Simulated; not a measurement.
# The substitutional impurity Hf_Ca in CaO (Fm-3m) at charge −1, part 2 of 2

One charge state (−1) of a substitutional impurity in CaO (Fm-3m), run in a cell of 54 host atoms with 1 Ca taken out and 1 Hf put in.

Plane-wave PAW DFT, r2SCAN; relaxation and single points of a defect supercell at fixed charge in a uniform background.

So far: The structure; Relaxation, r2SCAN.

## 3. Single point

Level of this step: plane-wave PAW DFT, r2SCAN; single point of a charged defect supercell on the structure relaxed with r2SCAN; PAW set soft_1.

The relaxed structure is kept and the sampling changed to a 2×2×2 shifted mesh. This run also reports how far each state near the gap is spread, and the spin density at the nuclei.

The sampling is now a 2×2×2 shifted mesh.

Contents of qm1_M1.point/input.yaml:

```yaml
crystal:
  checkpoint: "../qm1_M1.relax.run"
  host: checkpoint
total_charge: -1
basis:
  ecutwfc: 500
  xc_grid: 2
hamiltonian:
  xc: r2scan
  pseudopotentials: { kind: paw, paw: { folder: soft_1 } }
kpoints:
  mp_grid: { grid: [2, 2, 2], shift: [0.5, 0.5, 0.5] }
magnetization:
  spin_polarized: true
  initial_magnetization: 1
  spin_locking: { lock_magnetization: hard }
scf:
  occupations: { method: fermi_dirac, width: 0.01 }
  max_iter: 60
output:
  forces: true
  eigenvalues: true
  charged_corrections:
    epsilon: 3.85
    static_epsilon: 16.67
    defect_position: [0.666667, 0.666667, 0.333333]
  eigenstates: { localisation: true }
  populations: true
  efg: {}
  band_densities: [{ bands: [v1, v1] }, { bands: [c1, c1] }]
  write_density: true
  write_potential: true
  volumetric_format: npy
  elf: true
checkpoint:
  read: "../qm1_M1.relax.run"
  write: "../qm1_M1.point.run"
  compress: false
  write_wavefunctions: false
  write_every: 100000
```

Launch:

```console
dft run input.yaml --threads 4 --pin off --max-ram 15073MiB --backend cpu --events-out ev --progress --plain --runs-dir out
```

Numbers of over 12 decimals in the logs are rounded to 6 here.

What it wrote:

```text
[...]
crystal.checkpoint: the structure is that of <dir>, a `relax` run, at its step 6: its result, under r2scan at a charge of -1 e; 54 atoms read, 0 with a starting moment; crystal.structure_sha256 for this input is
Hf: output.efg is read without spin–orbit coupling, which moves field gradients at and beside such atoms by some per cent and up to a factor of two; PAW files take it under magnetization.noncollinear and magnetization.spin_orbit
[...]
Crystal: 54 atoms, lattice volume = 744.345 Å³
Basis set: ecut = 500 eV, 18883 PW (Γ), exchange–correlation on 150×150×150 points (8 copies of the dense FFT grid, shifted against one another)
Bands: 279, of which v1, the nominal top of the filled ones, is band 225 counted from 1 (224 counted from 0)
Symmetry: 1 space group operations
[...]
k-points: 4 of 8 (time reversal used)
[...]
Stability of the state it starts from, as read at its close in the collinear treatment: not read, because the mixer in use, unlike msr1, does not test its closes by its own steps (another_mixer); its run was given moments
Starting moments: Σ|m| = 1 μB on 54 of 54 sites; this step starts from the density that it was given
[...]
SCF iter  28: F=-78537.856351 eV  HF=-78537.856351 eV  |F-HF|=1.16e-9  |Δ(HF+E_count)|=   7.29e-9  Δρ=4.78e-7 (↑4.78e-7 ↓3.17e-7)  dr2=3.00e-9  dr2_τ=4.54e-11  dr2_m=1.66e-10  M=1.000 μB ∫|m|=1.058 μB  ethr=1.35e-12  ⟨swp⟩=6.4  Hψ=10277  notcnv=0
SCF 1 converged in 28 iterations: F = -78537.856351 eV  dr2 = 3.00e-9
[...]
this state was not tested for a lower state beside it, because the mixer in use, unlike msr1, does not test its closes by its own steps (another_mixer; see scf.mixing.algorithm and scf.lower_state_search)
SCF converged after 28 iterations
Magnetization: 1.0000 μB (225.0000 up, 224.0000 down)
Absolute magnetization: 1.0690 μB (∫|ρ↑−ρ↓|, with the PAW one-centre terms)
[...]
Per-site moments (μB) at R_I (Å): [(0.00405495, 0.987705), (0.00361796, 0.987751), (0.00112163, 0.988299), [... 51 left out ...]
Free energy (F): -78537.856351 eV
[...]
Internal energy: -78537.853559 eV  (E = F + TS)
E sigma→0 (E₀):  -78537.854955 eV
Entropy (-TS):   -0.002792 eV (-0.052 meV/atom)
Fermi energy:    12.262864 (↑ 12.355322, ↓ 12.157666) eV
[...]
--- Forces (eV/Å), atoms counted from 1 ---
  atom   1  Ca    -0.00212734    -0.00206564     0.04330918
  atom   2  O     -0.01721065    -0.01632050     0.00259256
  [... 18 atoms left out ...]
  atom  21  Ca    -0.02807748     0.03022865    -0.00007501
  [... 6 atoms left out ...]
  atom  28  O     -0.03252594    -0.03141224     0.35768733
  [... 3 atoms left out ...]
  atom  32  O      0.01046212    -0.02164037    -0.03398578
  atom  33  Ca     0.00890689    -0.10034915    -0.05563577
  atom  34  O      0.02105290    -0.00872042     0.03487399
  [... 9 atoms left out ...]
  atom  44  O     -0.02283837     0.01086710    -0.03518133
  [... 1 atom left out ...]
  atom  46  O     -0.00931709     0.02226358     0.03453529
  [... 2 atoms left out ...]
  atom  49  Ca    -0.00140414     0.00056923     0.01829911
  atom  50  O      0.03363407     0.03440201    -0.35611315
  atom  51  Hf    -0.00092254     0.00128962     0.00146701
  [... 3 atoms left out ...]
  max |Σ_I F_I| component: 7.83e-2 eV/Å
--- PAW observables at the nuclei: V_zz in 10²¹ V/m², potentials from the cell's mean, atoms counted from 1 ---
  [... 40 lines on atoms farther from the defect left out ...]
  atom  21  Ca V_zz =    +0.913962   η = 0.1240   by run symmetry: allowed
            electrostatic potential = -2217.099835 V   contact ρ = 41613.634598 e/Å³   contact ρ_s (e/Å³): all electrons -0.014614, valence +0.005158
  [... 12 lines on atoms farther from the defect left out ...]
  atom  28  O  V_zz =    +2.062726   η = 0.0086   by run symmetry: allowed
[...]
atom  32  O  V_zz =    +2.201855   η = 0.3542   by run symmetry: allowed
[...]
atom  33  Ca V_zz =    +0.965684   η = 0.0477   by run symmetry: allowed
[...]
atom  34  O  V_zz =    +2.201417   η = 0.3551   by run symmetry: allowed
[...]
atom  44  O  V_zz =    +2.201903   η = 0.3547   by run symmetry: allowed
[...]
atom  46  O  V_zz =    +2.201931   η = 0.3546   by run symmetry: allowed
[...]
atom  49  Ca V_zz =    +0.893380   η = 0.1562   by run symmetry: allowed
[...]
atom  50  O  V_zz =    +2.063786   η = 0.0088   by run symmetry: allowed
[...]
atom  51  Hf V_zz =    +7.015733   η = 0.1223   by run symmetry: allowed
[...]
--- Charged-cell corrections in eV (Makov–Payne, q = -1.000 e, ε = 3.850 of the electrons, 16.670 with the ions) ---
[...]
E_corr1          = +0.595995  (monopole, q²α_M/2εL)
  F Makov-Payne    = n/a  (the rows are of the electrons' constant alone; dft place-levels tells what screens the charge)
[...]
--- Band table (eV; the first three rows and the last of 8) ---
[...]
[... further k-points left out ...]
--- Löwdin populations: 54 sites ---
  site symbol       q [e]    m [muB]
     0     Ca      8.3328     0.0003
     1      O      7.3659     0.0018
  [... 18 atoms left out ...]
    20     Ca      8.3318     0.0059
  [... 6 atoms left out ...]
    27      O      7.1808    -0.0034
  [... 3 atoms left out ...]
    31      O      7.1832     0.0055
    32     Ca      8.3287     0.0013
    33      O      7.1831     0.0055
  [... 9 atoms left out ...]
    43      O      7.1831     0.0055
  [... 1 atom left out ...]
    45      O      7.1831     0.0055
  [... 2 atoms left out ...]
    48     Ca      8.3312     0.0059
    49      O      7.1808    -0.0034
    50     Hf     25.1752     0.5300
  [... 3 atoms left out ...]
  spilling = 0.020976 (of n_electrons = 449.000000)
--- Band densities, each state counted as filled ---
  window                                       electrons  max residual (eV)  cut levels
  bands: [v1, v1]                    1.000000 + 1.000000             2.4e-4           1
  bands: [c1, c1]                    1.000000 + 1.000000             1.1e-4           1
```

It took 8.2 min on 4 threads of Arm Neoverse V2, shared host; peak memory 5.6 GiB; 31 min of CPU time.

Under r2SCAN at a 2×2×2 shifted mesh the largest force component on this structure is 0.36 eV/Å, so it isn't at rest in these settings.

States next to the filling edge at the first k-point, on the run's own zero (eigenstates.tsv). The participation number counts the atoms that a state is spread over, of 54; bands count from 0.

```tsv
spin	band	energy (eV)	occupation	participation	largest share on	share
down	218	7.277	1.00	18.2	O26	0.10
down	219	7.289	1.00	19.7	O8	0.08
down	220	7.406	1.00	23.3	O30	0.06
down	221	7.544	1.00	24.3	O26	0.06
down	222	7.546	1.00	23.7	O26	0.06
down	223	12.145	0.78	29.5	Hf51	0.12
down	224	12.170	0.22	29.9	Hf51	0.12
down	225	12.228	0.00	34.2	Hf51	0.09
down	226	12.733	0.00	42.6	Hf51	0.04
down	227	12.753	0.00	41.1	Hf51	0.05
down	228	12.771	0.00	41.8	Hf51	0.05
up	220	7.403	1.00	23.3	O30	0.06
up	221	7.541	1.00	24.2	O26	0.06
up	222	7.545	1.00	23.7	O26	0.06
up	223	11.969	1.00	15.2	Hf51	0.22
up	224	12.060	1.00	20.1	Hf51	0.17
up	225	12.060	1.00	20.5	Hf51	0.17
up	226	12.668	0.00	35.0	Hf51	0.05
up	227	12.699	0.00	40.2	Hf51	0.05
up	228	12.715	0.00	39.6	Hf51	0.06
up	229	13.154	0.00	33.5	Hf51	0.08
up	230	13.175	0.00	40.5	Hf51	0.06
```

Valence electrons by atom (Löwdin), nearest atoms first, with the excess over far atoms of the same element, which can also hold differences between inequivalent host sites (the log counts sites from 0):

```tsv
atom	distance from the centre (Å)	electrons	excess
Hf51	0.01	25.175	-
O32	2.24	7.183	-0.182
O28	2.24	7.181	-0.184
O34	2.24	7.183	-0.182
O44	2.24	7.183	-0.182
O50	2.25	7.181	-0.184
O46	2.25	7.183	-0.182
Ca33	3.38	8.329	-0.006
```

The largest moments in the atoms' spheres: Hf51 0.20, Ca53 0.02, Ca49 0.02, Ca21 0.01, Ca9 0.01, Ca35 0.01 μB.

Contact couplings A = (2/3) μ0 ge μB gN μN ρs / (2S h), for each element's most abundant magnetic isotope:

```tsv
atom	isotope	distance from the centre (Å)	contact spin density (e/Å³)	A (MHz)
Hf51	177Hf	0.01	-2.31	-62.0
O28	17O	2.24	-0.0124	1.1
O50	17O	2.25	-0.0124	1.1
O2	17O	5.36	0.0109	-1.0
O4	17O	5.36	0.0109	-1.0
Ca23	43Ca	4.80	-0.0200	0.9
Ca7	43Ca	4.80	-0.0200	0.9
Ca11	43Ca	4.80	-0.0199	0.9
Ca19	43Ca	4.79	-0.0199	0.9
Ca45	43Ca	3.38	-0.0186	0.8
```

Spin density in the ac plane at fractional y = 0.667, through the centre, with atoms of Ca and Hf within 0.45 Å of it.

Values in units of 1e-2 e/Å³, 13 rows by 16 columns, each cell a mean:
```
0.3 0.2 0.0 0.0 0.0 0.1 0.0 0.0 0.0 0.1 0.7 0.4 0.0 0.1 0.1 0.2
0.1 0.1 0.1 0.0 0.0 0.1 0.1 0.0 0.0 0.1 0.2 0.3 0.0 0.0 0.1 0.1
0.1 0.0 0.0 0.1 0.1 0.1 0.1 0.1 0.0 0.1 0.3 0.2 0.1 0.0 0.0 0.1
0.1 0.0 0.0 0.1 0.2 0.3 0.1 0.1 0.1 0.1 0.6 0.4 0.1 0.0 0.0 0.1
0.1 0.0 0.0 0.0 0.1 0.3 0.2 0.1 0.0 0.1 0.7 0.3 0.0 0.0 0.0 0.1
0.1 0.0 0.0 0.0 0.1 0.2 0.2 0.2 0.2 0.5 0.8 0.5 0.0 0.1 0.1 0.1
0.1 0.0 0.0 0.0 0.1 0.1 0.2 0.2 0.5 2.1 3.1 1.2 0.2 0.0 0.1 0.1
0.2 0.0 0.0 0.0 0.1 0.3 0.2 0.3 1.0 2.7 9.9 6.1 1.0 0.2 0.1 0.2
0.2 0.1 0.0 0.1 0.2 0.2 0.2 0.2 0.6 2.2 3.3 3.0 1.6 0.3 0.2 0.2
0.3 0.1 0.0 0.0 0.1 0.3 0.1 0.1 0.3 2.0 9.4 6.9 1.9 0.7 0.2 0.2
0.1 0.0 0.0 0.0 0.0 0.1 0.1 0.0 0.0 0.4 2.1 3.7 1.5 0.4 0.2 0.2
0.2 0.0 0.0 0.0 0.0 0.1 0.1 0.1 0.1 0.1 0.7 0.7 0.4 0.2 0.1 0.2
0.2 0.0 0.0 0.0 0.0 0.1 0.0 0.0 0.0 0.1 0.6 0.5 0.1 0.0 0.1 0.2
```
Columns run along a (10.2 Å), rows up along c (10.2 Å). Atoms in or near the plane, at fractional coordinates: Ca at (0.00, 0.00), Ca at (0.00, 0.33), Ca at (0.00, 0.67), Ca at (0.33, 0.00), Ca at (0.33, 0.33), Ca at (0.33, 0.67), Ca at (0.67, 0.00), Hf at (0.67, 0.33), Ca at (0.67, 0.67).

Electrostatic potential energy in the ac plane at fractional y = 0.667, through the centre, with atoms of Ca and Hf within 0.45 Å of it. With pseudopotentials it is smooth inside the atoms' cores, unlike the true potential.

Ten even steps from '0' (-57 eV) to '9' (12 eV), each cell a mean:
```
01589998510168999740037999962
54689999864478999986457999997
88899999998889999999888999999
99999999999999999999999999999
99999999999999999999999999999
89999987778999998777899999877
36899986224799998422589999731
02699996100379998500158999730
01489998510168999730037999962
54689999864468999986457999997
88899999998889999999888999999
99999999999999999999999999999
99999999999999999889999999999
89999987678999997667899999877
36899986224799997555579999731
02699996100379997557557999730
01589998510168999655546899962
54689999864468999975556899997
88899999998889999998778999999
99999999999999999999999999999
99999999999999999999999999999
89999987678999998767899999877
36899986224799998422589999731
02699996100389998500058999730
```
Columns run along a (10.2 Å; values clipped at the 3rd and 97th percentile), rows up along c (10.2 Å). Atoms in or near the plane, at fractional coordinates: Ca at (0.00, 0.00), Ca at (0.00, 0.33), Ca at (0.00, 0.67), Ca at (0.33, 0.00), Ca at (0.33, 0.33), Ca at (0.33, 0.67), Ca at (0.67, 0.00), Hf at (0.67, 0.33), Ca at (0.67, 0.67).

ELF in the ac plane at fractional y = 0.667, through the centre, with atoms of Ca and Hf within 0.45 Å of it. It is the smooth field of the valence electrons, not physical close to the nuclei.

Ten even steps from '0' (0.03) to '9' (0.85), each cell a mean:
```
99940002899981000599996000179
99840010279972010048996001015
23310021002320012101331001200
00000000000000000000000000000
00110000000011000000001100000
40011015763012002675101100477
97100028999500005999830001799
99710017999950003999982000599
99940002899981000599996000179
99840010279971011048996001015
23310021002320012101331002200
00000000000000001110000000000
00110000000011100111111100000
40011015763012102464212200477
97100028999500103899720101799
99710017999950002799972000599
99940002899981000389994000179
99840010279972011137874112015
23310021002320012111321012200
00000000000000000100110000100
00110000000011000000012100000
41011015763012003675101100477
97100028999500005999830001799
99710017999950003999982000599
```
Columns run along a (10.2 Å), rows up along c (10.2 Å). Atoms in or near the plane, at fractional coordinates: Ca at (0.00, 0.00), Ca at (0.00, 0.33), Ca at (0.00, 0.67), Ca at (0.33, 0.00), Ca at (0.33, 0.33), Ca at (0.33, 0.67), Ca at (0.67, 0.00), Hf at (0.67, 0.33), Ca at (0.67, 0.67).

From the caveats of place-levels on the r2SCAN run of this state at a 2×2×2 shifted mesh, each cut to its opening words:

- charge −1 (1 μB): it parts from the run at its places by a charge that spreads by about 1.7 Å along one vector (1.4 Å or more is wide), by the spins about the atoms, where the [...]
- charge −1 (1 μB): a band-filling correction moves a carrier to the host's band edge, which changes its energy by -0.419 eV
- charge −1 (1 μB): its alignment with the host at atomic sites is doubtful: the cell is too small to show whether the defect's potential has decayed: take a larger one
- charge −1 (1 μB): its moments are held at its close (magnetization.spin_locking), by a field of 0.068 eV a Bohr magneton, and its energy and levels are of the state that this [...]
- charge −1 (1 μB): flagged: stability check not made

## 4. Summary of results

```
charge                                                                 : −1
total moment                                                           : 1.00 μB, locked in the input
energy gained in the first finished relaxation of this state as set up : 0.81 eV, from the randomly displaced start
largest displacement from the ideal sites                              : 0.15 Å
neighbours of Hf51                                                     : O 2.24, O 2.24, O 2.24, O 2.24, O 2.24, O 2.24 Å
move of Hf51 off its site                                              : 0.00 Å
states at the filling edge                                             : filled in part
```

What this shows: At charge −1 the cell relaxes by 0.81 eV from its start (a figure that depends in part on that start) in its first finished relaxation; after the last one (r2SCAN) atoms stand up to 0.15 Å from the ideal sites. place-levels (r2SCAN) holds charge −1 at 1 μB, and puts (0/−1) at 4.26 eV (with band filling) above the valence top, with a gap of 4.20 eV. The energy fell by 0.809 eV from the randomly displaced start; against the sites as typed, O44 ends farthest off, by 0.15 Å, once the mean shift is taken out. Against a neutral run at the same places, place-levels reads the difference in charge as wide (1.73 Å where it is widest against the cell, wide from 1.44 Å); the carrier so read can be that of either run. Under r2SCAN at a 2×2×2 shifted mesh, some levels at the filling edge are filled in part, under a smearing of 0.01 eV. Under r2SCAN at a 2×2×2 shifted mesh, the place-levels run that reads this state adds a band-filling term of -0.42 eV, which it does where it finds carriers beyond a band edge of the host. Limits: r2SCAN makes the gap too small and tends to spread out bound carriers; spin–orbit coupling, which can matter with heavy atoms, is left out; force components of up to 0.36 eV/Å remain in a run at the final settings.

[Logs are printed without paths, hosts, clocks, repeated set-up lines and the standing remarks that a program may print on its own settings, such as how far it seeks lower states.]

[Hosts, paths, dates, database ids (printed as entryN), source tags and the programs' standing remarks are cut or masked in the printed files.]

[A defect's name tells the site on which it was built; relaxed atoms can leave that site.]

[For some hosts the program warned that the k-mesh of the response run may be too coarse for force constants and the static dielectric constant; such warnings are not shown here.]
